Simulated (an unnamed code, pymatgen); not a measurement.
## Which functional reproduces the cell of ThS?

A determination of ThS (Journal of Nuclear Materials 39 303 1971; from the Crystallography Open Database) has the symmetry Fm-3m by its coordinates and, in the standard setting, a = 5.6710 Å; the temperature isn't stated. Of 1 other database entry left by a screen for date, conditions and known doubts (one for each paper, copies merged, outliers from papers on other subjects dropped), 1 agrees within 0.3 % on the edges; its volume differs by +0.6 %. The calculations give a static lattice, without the thermal and zero-point expansion that the measured cell holds, so a cell somewhat smaller than measured can be the better one. How near does each level of theory come, and at what cost?

Method: plane-wave DFT, scalar-relativistic, without spin-orbit coupling; levels PBEsol, r2SCAN and r2SCAN+rVV10, program as each step says, in the unnamed code.

Most raw output is cut from this account.

### Step 1. Set-up

The structure is cubic, space group Fm-3m (No. 225). The conventional cell has a = 5.671 Å, b = 5.671 Å, c = 5.671 Å, α = 90.00°, β = 90.00°, γ = 90.00°. Nearest to Th lie 6 S at 2.84 Å. Nearest to S lie 6 Th at 2.84 Å. Farther neighbours and most contacts between anions are not listed.

### Step 2. PBEsol, the base run

PBEsol is the base level; it sets the cell against which the other runs are read. The cutoff is 420 eV.

input.yaml

```yaml
crystal:
  lattice:
    - [0.0, 2.8355, 2.8355]
    - [2.8355, 0.0, 2.8355]
    - [2.8355, 2.8355, 0.0]
  atoms:
    - { symbol: Th, position: [0.5, 0.5, 0.5] }
    - { symbol: S, position: [0.0, 0.0, 0.0] }
kpoints:
  mp_grid: { grid: [8, 8, 8] }
scf:
  occupations: { method: fermi_dirac, width: 0.05 }
hamiltonian:
  xc: pbesol
  pseudopotentials: { kind: paw, paw: { folder: soft_1 }, xc_functional: pbe }
relax:
  f_tol: 0.01
  max_steps: 60
  cell: { stress_tol: 0.02 }
output:
  forces: true
  stress: true
  write_density: true
  write_potential: true
  elf: true
  volumetric_format: npy
```

The run is started by

```sh
$ dft run input.yaml --threads 2 --pin off --max-ram 4096MiB --backend cpu --events-out ev --progress --plain --runs-dir out
```

It took 2.5 s on 2 threads of Intel Xeon Platinum 8488C (Sapphire Rapids), shared host; peak memory 0.39 GiB.

The PAW files were generated with PBE; the program regenerates their frozen core and local potential for this functional.

Relaxation path:

| step | energy less that of the first step (eV) | largest force component (eV/Å) | pressure (GPa) | volume (Å³) |
| --- | --- | --- | --- | --- |
| 1 | 0.0000 | 0.0000 | -1.05 | 45.60 |
| 2 | 0.0057 | 0.0000 | 2.66 | 44.35 |
| 3 | -0.0013 | 0.0000 | -0.04 | 45.24 |
| 4 | -0.0013 | 0.0000 | 0.00 | 45.22 |
| 5* | -0.0012 | 0.0000 | 0.00 | 45.22 |

Relaxation steps marked * repeat the geometry before them on a plane-wave basis chosen anew for their cell, so energy and pressure can jump there. Relaxation step 2 was tried and not accepted.

Forces are held to the 48 operations that the run works with; a distortion that breaks them can't arise in this run.

| conventional cell, symmetrised | before | after | change |
| --- | --- | --- | --- |
| a (Å) | 5.671 | 5.656 | -0.3 % |
| b (Å) | 5.671 | 5.656 | -0.3 % |
| c (Å) | 5.671 | 5.656 | -0.3 % |
| volume (Å³/atom) | 22.80 | 22.61 | -0.8 % |

Final coordinates:

```xyz
2
Lattice="0.0000 2.8278 2.8278 2.8278 0.0000 2.8278 2.8278 2.8278 0.0000" Properties=species:S:1:pos:R:3 pbc="T T T"
Th    2.8278    2.8278    2.8278
S     0.0000    0.0000    0.0000
```

Conventional cell: a = 5.6556 Å (-0.27 %); volume 22.612 Å³ an atom.

PBEsol: volume error -0.8 %.

Valence density in the ac plane of the conventional cell at fractional y = 0.000, with atoms of Th and S within 0.2 Å of it. It is the smooth field of the valence electrons, not physical close to the nuclei.

Values in e/Å³, 16 rows by 16 columns, each cell a mean:
```
0.6 1.0 0.8 0.4 0.4 0.9 1.5 1.1 0.9 1.4 1.3 0.5 0.3 0.6 1.0 0.8
1.1 0.9 0.6 0.3 0.2 0.6 1.2 1.5 1.5 1.4 0.9 0.3 0.2 0.4 0.8 1.0
0.6 0.5 0.3 0.2 0.2 0.3 0.6 0.9 1.0 0.7 0.4 0.2 0.2 0.2 0.4 0.6
0.3 0.3 0.2 0.1 0.1 0.2 0.2 0.4 0.4 0.3 0.2 0.1 0.1 0.2 0.2 0.3
0.6 0.4 0.2 0.1 0.1 0.2 0.3 0.4 0.4 0.3 0.2 0.1 0.1 0.2 0.3 0.5
1.3 1.1 0.6 0.2 0.2 0.3 0.6 0.8 0.9 0.7 0.4 0.2 0.2 0.4 0.9 1.3
1.2 1.5 1.1 0.4 0.3 0.5 0.9 1.0 1.0 1.0 0.7 0.3 0.3 0.7 1.4 1.4
0.7 1.2 1.3 0.6 0.3 0.6 1.1 0.6 0.3 1.0 0.9 0.4 0.4 1.0 1.5 0.9
0.9 1.4 1.3 0.5 0.3 0.6 1.0 0.8 0.6 1.0 0.8 0.4 0.4 0.9 1.5 1.1
1.5 1.4 0.9 0.3 0.2 0.4 0.8 1.0 1.1 0.9 0.6 0.3 0.2 0.6 1.2 1.5
1.0 0.7 0.4 0.2 0.2 0.2 0.4 0.6 0.6 0.5 0.3 0.2 0.2 0.3 0.6 0.9
0.4 0.3 0.2 0.1 0.1 0.2 0.2 0.3 0.3 0.3 0.2 0.1 0.1 0.2 0.2 0.4
0.4 0.3 0.2 0.1 0.1 0.2 0.3 0.5 0.6 0.4 0.2 0.1 0.1 0.2 0.3 0.4
0.9 0.7 0.4 0.2 0.2 0.4 0.9 1.3 1.3 1.1 0.6 0.2 0.2 0.3 0.6 0.8
1.0 1.0 0.7 0.3 0.3 0.7 1.4 1.4 1.2 1.5 1.1 0.4 0.3 0.5 0.9 1.0
0.3 1.0 0.9 0.4 0.4 1.0 1.5 0.9 0.7 1.2 1.3 0.6 0.3 0.6 1.1 0.6
```
Columns run along a (5.7 Å), rows up along c (5.7 Å), edges of the conventional cell, whose origin can differ from the input's. Atoms in or near the plane, at fractional coordinates: Th at (0.50, 0.00), Th at (0.00, 0.50), S at (0.00, 0.00), S at (0.50, 0.50).

Electrostatic potential energy in the ac plane of the conventional cell at fractional y = 0.000, with atoms of Th and S within 0.2 Å of it. With pseudopotentials it is smooth inside the atoms' cores, unlike the true potential.

Values in eV, 16 rows by 16 columns, each cell a mean:
```
-24 -27  -2  11   7 -12 -47 -62 -62 -57 -29   1  10   7 -18 -27
-21  -9   8  13  10  -1 -25 -47 -51 -38 -11   6  13  12   0 -18
  5  10  14  15  13   8  -1 -12 -15  -7   4  11  15  15  12   7
 10  11  14  15  15  13  10   7   6   9  12  14  15  15  13  10
 -1   3   9  13  15  15  13  11  10  12  14  15  14  11   6   1
-33 -20  -2   9  14  14   8  -2  -6   3  12  14  12   4 -11 -29
-60 -50 -20   3  11  10  -9 -27 -28 -20   3  12   9  -7 -38 -57
-62 -60 -33  -1  10   5 -21 -24 -18 -28  -6  10   6 -15 -51 -62
-62 -57 -29   1  10   7 -18 -27 -24 -27  -2  11   7 -12 -47 -62
-51 -38 -11   6  13  12   0 -18 -21  -9   8  13  10  -1 -25 -47
-15  -7   4  11  15  15  12   7   5  10  14  15  13   8  -1 -12
  6   9  12  14  15  15  13  10  10  11  14  15  15  13  10   7
 10  12  14  15  14  11   6   1  -1   3   9  13  15  15  13  11
 -6   3  12  14  12   4 -11 -29 -33 -20  -2   9  14  14   8  -2
-28 -20   3  12   9  -7 -38 -57 -60 -50 -20   3  11  10  -9 -27
-18 -28  -6  10   6 -15 -51 -62 -62 -60 -33  -1  10   5 -21 -24
```
Columns run along a (5.7 Å; values clipped at the 3rd and 97th percentile), rows up along c (5.7 Å), edges of the conventional cell, whose origin can differ from the input's. Atoms in or near the plane, at fractional coordinates: Th at (0.50, 0.00), Th at (0.00, 0.50), S at (0.00, 0.00), S at (0.50, 0.50).

### Step 3. r2SCAN

The meta-GGA r2SCAN adds the kinetic-energy density and is more flexible than a GGA; it wants a higher cutoff. The cutoff is 500 eV.

input.yaml, the sections that differ from step 2:

```yaml
hamiltonian:
  xc: r2scan
  pseudopotentials: { kind: paw, paw: { folder: soft_1 } }
output:
  forces: true
  stress: true
# crystal, kpoints, scf, relax: as in step 2
```

It took 5.2 s on 2 threads; peak memory 0.52 GiB.

The PAW files were generated with PBE; the program regenerates their frozen core for this functional.

Conventional cell: a = 5.7250 Å (+0.95 %); volume 23.455 Å³ an atom.

r2SCAN: volume error +2.9 %, against -0.8 % for PBEsol; the edges move by 1.23 % at most.

### Step 4. PBEsol, fixed cell

Holding the measured cell shows how hard the functional pushes on it.

input.yaml, the sections that differ from step 3:

```yaml
hamiltonian:
  xc: pbesol
  pseudopotentials: { kind: paw, paw: { folder: soft_1 }, xc_functional: pbe }
relax:
  f_tol: 0.01
  max_steps: 60
# crystal, kpoints, scf, output: as in step 3
```

It took 0.63 s on 2 threads; peak memory 0.39 GiB; 1.1 s of CPU time.

Fixed cell: the pressure is -1.0 GPa, so this level wants a smaller cell.

### Step 5. r2SCAN+rVV10

Semilocal functionals miss long-range dispersion, so an attractive term is added, which should shrink the cell. rVV10 is a nonlocal functional of the density, not a sum over atom pairs. The cutoff is 500 eV.

input.yaml, the sections that differ from step 4:

```yaml
hamiltonian:
  xc: r2scan
  pseudopotentials: { kind: paw, paw: { folder: soft_1 } }
  dispersion: rvv10
relax:
  f_tol: 0.01
  max_steps: 60
  cell: { stress_tol: 0.02 }
# crystal, kpoints, scf, output: as in step 4
```

Run time: 12 s. Hardware: 2 threads; peak memory 0.62 GiB.

Conventional cell: a = 5.7068 Å (+0.63 %); volume 23.232 Å³ an atom.

r2SCAN+rVV10: volume error +1.9 %, against +2.9 % for r2SCAN; the edges move by 0.32 % at most.

### Step 6. All runs together

| run | Δa (%) | ΔV (%) | wall time |
| --- | --- | --- | --- |
| PBEsol | -0.27 | -0.8 | 2.5 s |
| r2SCAN | +0.95 | +2.9 | 5.2 s |
| r2SCAN+rVV10 | +0.63 | +1.9 | 12 s |

The unnamed code times are on 2 threads of Intel Xeon Platinum 8488C (Sapphire Rapids), shared host.

### Step 7. What came out

```json
{"measured volume": "22.798 Å³ an atom", "range over the levels shown, base settings": "-0.8 to +2.9 %", "a, PBEsol": "5.6556 Å (measured 5.6710 Å)"}
```

**Reading.** Among the levels shown here at base settings, nearest the measured volume is PBEsol (-0.8 %) and furthest r2SCAN (+2.9 %). Thermal and zero-point motion add to the measured volume, from a few tenths of a percent in stiff or open networks to a few percent in soft salts, soft metals and crystals of the lightest elements, and a static lattice lacks it, so the fair target lies somewhat below the measured value, by an amount that wasn't calculated. The other entries differ from the reference by up to 0.6 % in volume. The order among levels that lie close together is therefore not settled, and convergence was looked at for the base level at most. Dispersion changes the volume by -1.0 points in r2SCAN+rVV10. No denser mesh or higher cutoff was run at the base level, so convergence in that isn't shown. No run shown here has spin-orbit coupling, which can matter for elements this heavy. Among the unnamed-code levels shown, wall times run from 2.5 s (PBEsol) to 12 s (r2SCAN+rVV10); they depend on the number of relaxation steps and on a shared host as well as on the functional. The series held 1 more run that this account leaves out. A further level at base settings is among them, so «nearest», «furthest» and the ranges hold for the levels shown alone.

[Logs are printed without paths, hosts, clocks, repeated set-up lines and the standing remarks that a program may print on its own settings, such as how far it seeks lower states.]

[Hosts, paths, dates, database ids (printed as entryN), source tags and the programs' standing remarks are cut or masked in the printed files.]

[Quantum ESPRESSO's closing line is left out.]
